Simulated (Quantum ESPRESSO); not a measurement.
# The (100) face of wurtzite ZnO (12-atom slab): surface electronic structure

How far below the vacuum do the levels of the (100) face of wurtzite ZnO (12-atom slab) lie, and where along the normal do they sit?

From the literature, measured:
- Work function, pristine mixed-terminated surface: 4.5 eV (laser photoelectron spectroscopy, secondary electron cutoff; hydrothermal single crystal, sputtered and annealed in UHV; Freshly annealed surface; illumination lowers the work function by a few 10 meV). “Local Aspects of Hydrogen-Induced Metallization of the ZnO(10\mathbf\overline10) Surface”, 2015, arxiv:1502.04869.
- Work function, clean annealed (10-10) surface: 4.4 eV (photoemission; single crystal, Ar sputtered and annealed in ultrahigh vacuum; 100 K; n-doped sample with donor-type surface defects; work function depends on surface preparation and band bending; value stated in passing in a figure caption). “Ultrafast generation and decay of a surface metal”, 2021, pmc:7881126.

Method: DFT, PBEsol, plane waves, ultrasoft GBRV pseudopotentials, scalar-relativistic, in Quantum ESPRESSO 7.5.

Most raw output is cut from this account.

### Step 1. Set-up

The cell holds 12 atoms: 6 O and 6 Zn. Cell: a = 3.249 Å, b = 5.206 Å, c = 20.566 Å, α = 90.0°, β = 90.0°, γ = 90.0°. It derives from ZnO. How the cell was made: stoichiometric; both faces alike; atoms in the cell: 12. Regions: L1, 2 atoms (1 Zn and 1 O); L2, 2 atoms (1 O and 1 Zn); L3, 2 atoms (1 O and 1 Zn); mid, 2 atoms (1 Zn and 1 O); rest, 4 atoms (2 O and 2 Zn). Vacuum lies along c.

### Step 2. Relaxing the atoms

Levels and vacuum steps follow bond lengths, so the atoms are relaxed first. 4 atoms are held to stand for the bulk.

The input, relax.in:

```
&control
  calculation = 'relax'
  prefix = 'pes'
  outdir = './tmp'
  pseudo_dir = './pp'
  tprnfor = .true.
  nstep = 45
  forc_conv_thr = 0.00117
/
&system
  ibrav = 0
  nat = 12
  ntyp = 2
  ecutwfc = 40.0
  ecutrho = 200.0
  occupations = 'smearing'
  nbnd = 89
  smearing = 'fd'
  degauss = 0.00147
/
&electrons
  conv_thr = 7.2e-08
  mixing_beta = 0.3
  electron_maxstep = 120
  mixing_mode = 'local-TF'
/
&ions
/
ATOMIC_SPECIES
O 15.9990 o_pbesol_v1.2.uspp.F.UPF
Zn 65.3800 zn_pbesol_v1.uspp.F.UPF
CELL_PARAMETERS angstrom
 3.249308000 0.000000000 0.000000000
 0.000000000 5.205709000 0.000000000
 0.000000000 0.000000000 20.565960970
ATOMIC_POSITIONS crystal
O 0.250000000 0.620990000 0.659631757
Zn 0.250000000 0.000000000 0.659631757
Zn 0.750000000 0.500000000 0.614022684
O 0.750000000 0.120990000 0.614022684
O 0.750000000 0.620990000 0.522804537 0 0 0
Zn 0.750000000 0.000000000 0.522804537 0 0 0
Zn 0.250000000 0.500000000 0.477195463 0 0 0
O 0.250000000 0.120990000 0.477195463 0 0 0
O 0.250000000 0.620990000 0.385977316
Zn 0.250000000 0.000000000 0.385977316
Zn 0.750000000 0.500000000 0.340368243
O 0.750000000 0.120990000 0.340368243
K_POINTS automatic
6 4 1 0 0 0
```

On the command line:

```bash
$ OMP_NUM_THREADS=1 mpirun -n 4 pw.x -nk 2 -in relax.in > relax.out
```

Elapsed: 27 min, on 4 MPI ranks of Intel Xeon at 2.70GHz, shared host.

Step by step:

```
step  energy less that of the first step (eV)  largest force (eV/Å)
   1                                   0.0000                1.8742
   2                                  -0.2254                1.5294
   3                                  -0.4046                1.1532
   4                                  -0.5616                0.7292
   5                                  -0.6362                0.5910
   6                                  -0.6708                0.3613
   7                                  -0.6924                0.3534
   8                                  -0.7044                0.3340
   9                                  -0.7171                0.3287
  10                                  -0.7291                0.4475
  11                                  -0.7326                0.4865
  12                                  -0.7341                0.4920
  13                                  -0.7345                0.4893
  14                                  -0.7348                0.4910
  15                                  -0.7352                0.4940
  16                                  -0.7356                0.4945
  17                                  -0.7360                0.4925
  18                                  -0.7363                0.4904
  19                                  -0.7365                0.4883
```

The atoms that moved most (Å):

```csv
atom,dx,dy,dz,length
Zn2,0.000,-0.155,-0.328,0.363
Zn11,0.000,-0.155,0.328,0.363
Zn10,0.000,0.043,-0.084,0.094
Zn3,0.000,0.043,0.084,0.094
O9,0.000,0.039,-0.023,0.046
O4,0.000,0.039,0.023,0.046
O1,0.000,-0.004,-0.026,0.026
O12,0.000,-0.004,0.026,0.026
```

A gap read on the k-mesh alone can miss the band edges.

This step gave:

- free energy: -40287.2804 eV
- Fermi energy: 0.7807 eV
- gap on the k-mesh: 1.001 eV

The relaxation ends 61 meV an atom lower, with a reported largest force of 0.49 eV/Å.

### Step 3. Self-consistent run

The self-consistent run comes first.

The input, scf.in:

```
&control
  calculation = 'scf'
  prefix = 'pes'
  outdir = './tmp'
  pseudo_dir = './pp'
  tprnfor = .true.
/
&system
  ibrav = 0
  nat = 12
  ntyp = 2
  ecutwfc = 40.0
  ecutrho = 200.0
  occupations = 'smearing'
  nbnd = 89
  smearing = 'fd'
  degauss = 0.00147
/
&electrons
  conv_thr = 7.2e-08
  mixing_beta = 0.3
  electron_maxstep = 120
  mixing_mode = 'local-TF'
/
ATOMIC_SPECIES
O 15.9990 o_pbesol_v1.2.uspp.F.UPF
Zn 65.3800 zn_pbesol_v1.uspp.F.UPF
CELL_PARAMETERS angstrom
 3.249307870 0.000000000 0.000000000
 0.000000000 5.205709640 0.000000000
 0.000000000 0.000000000 20.565961280
ATOMIC_POSITIONS crystal
O 0.250000000 0.620127680 0.658362910
Zn 0.250000000 -0.029797610 0.643692120
Zn 0.750000000 0.508230990 0.618116080
O 0.750000000 0.128526840 0.615146450
O 0.750000000 0.620990000 0.522804540
Zn 0.750000000 0.000000000 0.522804540
Zn 0.250000000 0.500000000 0.477195460
O 0.250000000 0.120990000 0.477195460
O 0.250000000 0.628526840 0.384853550
Zn 0.250000000 0.008230990 0.381883920
Zn 0.750000000 0.470202390 0.356307880
O 0.750000000 0.120127680 0.341637090
K_POINTS automatic
8 6 1 0 0 0
```

On the command line:

```bash
$ OMP_NUM_THREADS=1 mpirun -n 4 pw.x -nk 4 -in scf.in > scf.out
```

It took 3.3 min on 4 MPI ranks.

Numbers from this step:

```
free energy       : -40287.2831 eV
Fermi energy      : 0.8540 eV
gap on the k-mesh : 1.002 eV
```

### Step 4. Planar potential and vacuum level

pp.x writes the bare plus Hartree potential and average.x takes its planar mean, whose flat part in the vacuum is the vacuum level.

The input, pp.in:

```
&inputpp
  prefix = 'pes'
  outdir = './tmp'
  filplot = 'v.dat'
  plot_num = 11
/
```

The input, average.in:

```
1
v.dat
1.0
400
3
3.779
```

On the command line:

```bash
$ OMP_NUM_THREADS=1 pp.x -in pp.in > pp.out
$ OMP_NUM_THREADS=1 average.x < average.in > average.out
```

The job ended after 4.7 s (1 MPI rank).

This step gave:

```yaml
ionisation_potential_upper_face: 5.740 eV
upper_vacuum_level_less_the_lowest_empty_level_kohn_sham_affinity: 4.739 eV
ionisation_potential_lower_face: 5.740 eV
```

The planar mean, electrostatic potential oscillates, so the rows of the table below give means over windows of 0.5 Å about each position, cut where the curve ends. Its maxima inside the range that stand out by 2 % of the span (Å: eV): 8.84: 2.41, 10.28: -6.57, 11.72: 2.41. Its minima: 7.76: -10.6, 9.87: -7.60, 10.69: -7.60, 12.80: -10.6.

From the valence-band maximum. Planar mean, electrostatic potential against z; means over each step:

| z (Å) | planar mean, electrostatic potential (eV) |
| --- | --- |
| 0.0 | 5.74 |
| 0.5 | 5.74 |
| 1.0 | 5.74 |
| 1.5 | 5.74 |
| 2.0 | 5.74 |
| 2.5 | 5.74 |
| 3.0 | 5.74 |
| 3.5 | 5.74 |
| 4.0 | 5.74 |
| 4.5 | 5.73 |
| 5.0 | 5.71 |
| 5.5 | 5.59 |
| 6.0 | 5.02 |
| 6.5 | 1.86 |
| 7.0 | -6.12 |
| 7.5 | -9.72 |
| 8.0 | -8.21 |
| 8.5 | -0.197 |
| 9.0 | 1.78 |
| 9.5 | -3.81 |
| 10.0 | -7.22 |
| 10.5 | -7.13 |
| 11.0 | -4.70 |
| 11.5 | 1.41 |
| 12.0 | 0.566 |
| 12.5 | -7.28 |
| 13.0 | -9.95 |
| 13.5 | -6.92 |
| 14.0 | 0.958 |
| 14.5 | 4.85 |
| 15.0 | 5.56 |
| 15.5 | 5.70 |
| 16.0 | 5.73 |
| 16.5 | 5.74 |
| 17.0 | 5.74 |
| 17.5 | 5.74 |
| 18.0 | 5.74 |
| 18.5 | 5.74 |
| 19.0 | 5.74 |
| 19.5 | 5.74 |
| 20.0 | 5.74 |
| 20.5 | 5.74 |

(Part 1 of 3 ends here.)

[Logs are printed without paths, hosts, clocks, repeated set-up lines and the standing remarks that a program may print on its own settings, such as how far it seeks lower states.]

[Hosts, paths, dates, database ids (printed as entryN), source tags and the programs' standing remarks are cut or masked in the printed files.]

[Maps of the electrostatic potential energy from the unnamed code leave out the sawtooth potential of an applied field or a dipole correction, so their vacuum need not be flat; work functions include it.]
